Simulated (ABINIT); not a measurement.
# A GW chain in ABINIT: BaO (Fm-3m), part 3 of 3

Aim: the G0W0 gap of BaO (Fm-3m) on PBE, step by step.

ABINIT 10.8.3; PBE and many-body steps on it, plane waves. Known limits of the many-body steps: not at the basis limit; no spin-orbit coupling; coarse k mesh.

So far. Step 4 (Empty states on the mesh, 4×4×4 mesh, 168 bands): On this mesh the gap is 1.938 eV. Step 5 (Screening, 4×4×4 mesh, 160 bands, screening to 195.9 eV): Local fields lower ε∞ by 10 %. On a Γ-centred mesh this coarse the value itself is usually too large, while a short band sum pulls it down.

The database entry behind the starting cell differs from later determinations by our own check (about 0.7 % short), so it need not match the best structure at ambient conditions.

### 6. Self-energy, 4×4×4 mesh, 160 bands, screening to 195.9 eV

The self-energy is evaluated for the states that the input lists, and the levels follow from it, in one-shot runs by the linearised quasiparticle equation.

This step: G0W0 on PBE, plane waves, norm-conserving pseudopotentials.

Contents of run.abi:

```
acell 3*1.0 Angstrom
rprim 
  -0.000000000000 2.750000000000 2.750000000000
  2.750000000000 -0.000000000000 2.750000000000
  2.750000000000 2.750000000000 -0.000000000000
ntypat 2
znucl 56 8
natom 2
typat 1 2
xred 
  0.000000000000 0.000000000000 0.000000000000
  0.500000000000 0.500000000000 0.500000000000
pp_dirpath "pseudos"
pseudos "Ba.upf, O.upf"
ecut 36
ngkpt 4 4 4
nshiftk 1
shiftk 0 0 0
kptopt 1
chksymbreak 0
istwfk *1
occopt 1
irdwfk 1
optdriver 4
nband 160
gwcalctyp 0
ecutsigx 36
symsigma 1
nkptgw 2
kptgw 
  0.5000000000 0.5000000000 0.0000000000
  0.0000000000 0.0000000000 0.0000000000
bdgw 
  6 10
  6 12
ecuteps 7.2
irdscr 1
ppmodel 1
indata_prefix "in"
outdata_prefix "out"
tmpdata_prefix "tmp"
```

Launch:

```sh
> OMP_NUM_THREADS=1 mpirun -n 4 abinit run.abi > log
```

Numbers of over 12 decimals in the logs are rounded to 6 here.

What it wrote:

```text
.Version 10.8.3 of ABINIT. v10.8.2 released Aug 2026.

 Symmetries : space group Fm -3 m (#225); Bravais cF (face-center cubic)
[... echo of the input left out ...]
== DATASET  1 ==================================================================
-   mpi_nproc: 4, omp_nthreads: 1 (-1 if OMP is not activated)

--- !DatasetInfo
iteration_state: {dtset: 1, }
dimensions: {natom: 2, nkpt: 8, mband: 160, nsppol: 1, nspinor: 1, nspden: 1, mpw: 2914, }
cutoff_energies: {ecut:  36.0, pawecutdg:  -1.0, }
electrons: {nelect:   1.60000000E+01, charge:   0.00000000E+00, occopt:   1.00000000E+00, tsmear:   1.00000000E-02, }

 SIGMA: Calculation of the GW corrections

 Based on a program developped by R.W. Godby, V. Olevano, G. Onida, and L. Reining.
 Incorporated in ABINIT by V. Olevano, G.-M. Rignanese, and M. Torrent.
.Using double precision arithmetic ; gwpc =  8

[... cell and pseudopotentials left out ...]
--------------------------------------------------------------------------------

 ==== K-mesh for the wavefunctions ====
 Number of points in the irreducible wedge :     8
[... list of points left out ...]
 Together with 48 symmetry operations and time-reversal symmetry
 yields    64 points in the full Brillouin Zone.

 ==== Q-mesh for screening function ====
 Number of points in the irreducible wedge :     8
[... list of points left out ...]
 Together with 48 symmetry operations and time-reversal symmetry
 yields    64 points in the full Brillouin Zone.

 vcoul_init : cutoff-mode = AUXILIARY_FUNCTION
 q-points for optical limit:   1
     1)      0.000010    0.000020    0.000030
 setmesh: FFT mesh size selected  =    40x   40x   40
          total number of points  =        64000

 Number of electrons calculated from density =   16.0000; Expected =   16.0000
 average of density, n =  0.057003
 r_s =    1.6119
 omega_plasma =   23.0305 [eV]

 === KS Band Gaps ===
  >>>> For spin  1
   Minimum direct gap =   1.9384 [eV], located at k-point      :   0.5000  0.5000  0.0000
   Fundamental gap    =   1.9384 [eV], Top of valence bands at :   0.5000  0.5000  0.0000
                                       Bottom of conduction at :   0.5000  0.5000  0.0000
 SIGMA fundamental parameters:
 PLASMON POLE MODEL  1
 number of plane-waves for SigmaX                 2891
 number of plane-waves for SigmaC and W            259
 number of plane-waves for wavefunctions          2891
 number of bands                                   160
 number of independent spin polarizations            1
 number of spinorial components                      1
 number of k-points in IBZ                           8
 number of q-points in IBZ                           8
 number of symmetry operations                      48
 number of k-points in BZ                           64
 number of q-points in BZ                           64
 number of frequencies for dSigma/dE                 9
 frequency step for dSigma/dE [eV]                0.25
 number of omega for Sigma on real axis              0
 max omega for Sigma on real axis  [eV]           0.00
 zcut for avoiding poles [eV]                     0.10

 EPSILON^-1 parameters (SCR file):
 dimension of the eps^-1 matrix on file            259
 dimension of the eps^-1 matrix used               259
 number of plane-waves for wavefunctions          2891
 number of bands                                   160
 number of q-points in IBZ                           8
 number of frequencies                               2
 number of real frequencies                          1
 number of imag frequencies                          1

 matrix elements of self-energy operator (all in [eV])

 Perturbative Calculation

--- !SelfEnergy_ee
iteration_state: {dtset: 1, }
kpoint     : [   0.500,    0.500,    0.000, ]
spin       : 1
KS_gap     :    1.938
QP_gap     :    2.929
Delta_QP_KS:    0.991
data: !SigmaeeData |
     Band     E0 <VxcDFT>   SigX SigC(E0)      Z dSigC/dE  Sig(E)    E-E0       E
        6   5.561 -18.626 -23.551   4.108   0.764  -0.308 -19.250  -0.624   4.937
        7   5.561 -18.626 -23.551   4.108   0.764  -0.308 -19.250  -0.624   4.937
        8   5.775 -18.635 -23.382   3.924   0.769  -0.300 -19.267  -0.632   5.142
        9   7.713  -8.670  -4.499  -3.748   0.846  -0.182  -8.312   0.359   8.072
       10  11.860 -11.622  -6.690  -4.048   0.834  -0.199 -10.885   0.736  12.596

--- !SelfEnergy_ee
iteration_state: {dtset: 1, }
kpoint     : [   0.000,    0.000,    0.000, ]
spin       : 1
KS_gap     :    4.097
QP_gap     :    5.087
Delta_QP_KS:    0.991
data: !SigmaeeData |
     Band     E0 <VxcDFT>   SigX SigC(E0)      Z dSigC/dE  Sig(E)    E-E0       E
        6   5.336 -18.454 -23.546   4.247   0.761  -0.313 -19.097  -0.643   4.693
        7   5.336 -18.454 -23.546   4.247   0.761  -0.313 -19.097  -0.643   4.693
        8   5.336 -18.454 -23.546   4.247   0.761  -0.313 -19.097  -0.643   4.693
        9   9.432  -9.180  -4.935  -3.832   0.841  -0.188  -8.832   0.348   9.780
       10  10.476  -9.825  -4.967  -4.104   0.841  -0.190  -9.191   0.634  11.110
       11  10.476  -9.825  -4.967  -4.104   0.841  -0.190  -9.191   0.634  11.110
       12  10.476  -9.825  -4.967  -4.104   0.841  -0.190  -9.191   0.634  11.110

== END DATASET(S) ==============================================================
================================================================================

 -outvars: echo values of variables after computation  --------
           etotal      0.0000000000E+00
            nband         160
             nkpt           8
          spgroup         225
 [... the other variables as echoed above ...]

 Calculation completed.
```

Wall time 19 s (4 MPI ranks of Arm Neoverse V1, shared host); peak memory 1.1 GiB.

This step gave:

* G0W0 gap on the points computed: 2.930 eV
* starting gap on the mesh: 1.938 eV
* k of the valence top: 0.5, 0.5, 0
* k of the conduction bottom: 0.5, 0.5, 0
* Z at the valence top: 0.769
* Z at the conduction bottom: 0.846
* least direct G0W0 gap on the computed points: 2.930 eV

The gap on the mesh goes from 1.94 eV to 2.93 eV, a correction of +0.99 eV.

Limits: finite bands, cutoff and mesh; no spin-orbit coupling; coarse k mesh. v1 is the top filled band, c1 the lowest empty one. Levels before and after the correction, in eV, zero at the valence-band top of each column:

|  | conduction bottom | valence top |
| --- | --- | --- |
| Kohn-Sham | 1.94 | 0.00 |
| G0W0 | 2.93 | 0.00 |

|  | level | energy (eV) |
| --- | --- | --- |
| Kohn-Sham | (0.5 0.5 0) v3-v2 | -0.213 |
| Kohn-Sham | (0.5 0.5 0) v1 | 0.000 |
| Kohn-Sham | (0.5 0.5 0) c1 | 1.938 |
| Kohn-Sham | (0.5 0.5 0) c2 | 6.085 |
| G0W0 | (0.5 0.5 0) v3-v2 | -0.205 |
| G0W0 | (0.5 0.5 0) v1 | 0.000 |
| G0W0 | (0.5 0.5 0) c1 | 2.930 |
| G0W0 | (0.5 0.5 0) c2 | 7.454 |

### 7. Where the time went

Times are wall times on 4 MPI ranks of Arm Neoverse V1, shared host, good to a factor of about two.

| step | time | share | memory (GiB) |
| --- | --- | --- | --- |
| ground state | 9 s | 8 % | 0.29 |
| bands along the symmetry lines | 9.8 s | 8 % | 0.27 |
| empty states on the mesh | 42 s | 36 % | 2.0 |
| screening | 36 s | 31 % | 1.0 |
| self-energy | 19 s | 17 % | 1.1 |

### 8. Outcome

| Property | Result |
| --- | --- |
| PBE gap | 1.94 eV, direct |
| G0W0 gap on the mesh | 2.93 eV |
| GW settings | 4×4×4 mesh, 160 bands, screening to 195.9 eV, Godby-Needs plasmon pole |
| known limits | not at the basis limit; no spin-orbit coupling; coarse k mesh |

G0W0 moves the gap on the mesh from 1.94 eV to 2.93 eV (+0.99 eV), with Z of 0.77 and 0.85 at the edges. Local fields lower the RPA ε∞ on this mesh from 4.65 to 4.17; a Γ-centred mesh this coarse tends to raise both, most where the direct gap is narrow, while a short band sum lowers them. Only 2 of the mesh's irreducible points were corrected, so a valley elsewhere could overtake. Bands and cutoff are finite, so the gap is not at the basis limit. The miss can reach some tenths of an eV and take either sign; the mesh is an error of its own. In the G0W0 run levels were corrected at 2 k points alone, so a gap called «on the mesh» is the least over those, and an edge elsewhere would be missed. The 4×4×4 mesh is coarse for this cell, which bears on the long-range parts of exchange and screening. The many-body steps are scalar-relativistic: spin-orbit coupling is not in them.

[Paths, hosts, dates, memory and timing lines, banners, echoed tables and standing remarks are left out of the program output.]

[Logs are printed without paths, hosts, clocks, repeated set-up lines and the standing remarks that a program may print on its own settings, such as how far it seeks lower states.]

[Runs of the session that timed out or met a known fault of the program may be left out.]

[Hosts, paths, dates, database ids (printed as entryN), source tags and the programs' standing remarks are cut or masked in the printed files.]

[G0W0 gaps are taken among the corrected bands and points alone; a level outside them can change the order at an edge.]

[Where the unnamed code stands beside ABINIT at settings called matched, ABINIT's density can come from a denser mesh and the files from another edition; pairs whose starting gaps differed by over 0.03 eV were left out, so agreement reads better than it is.]
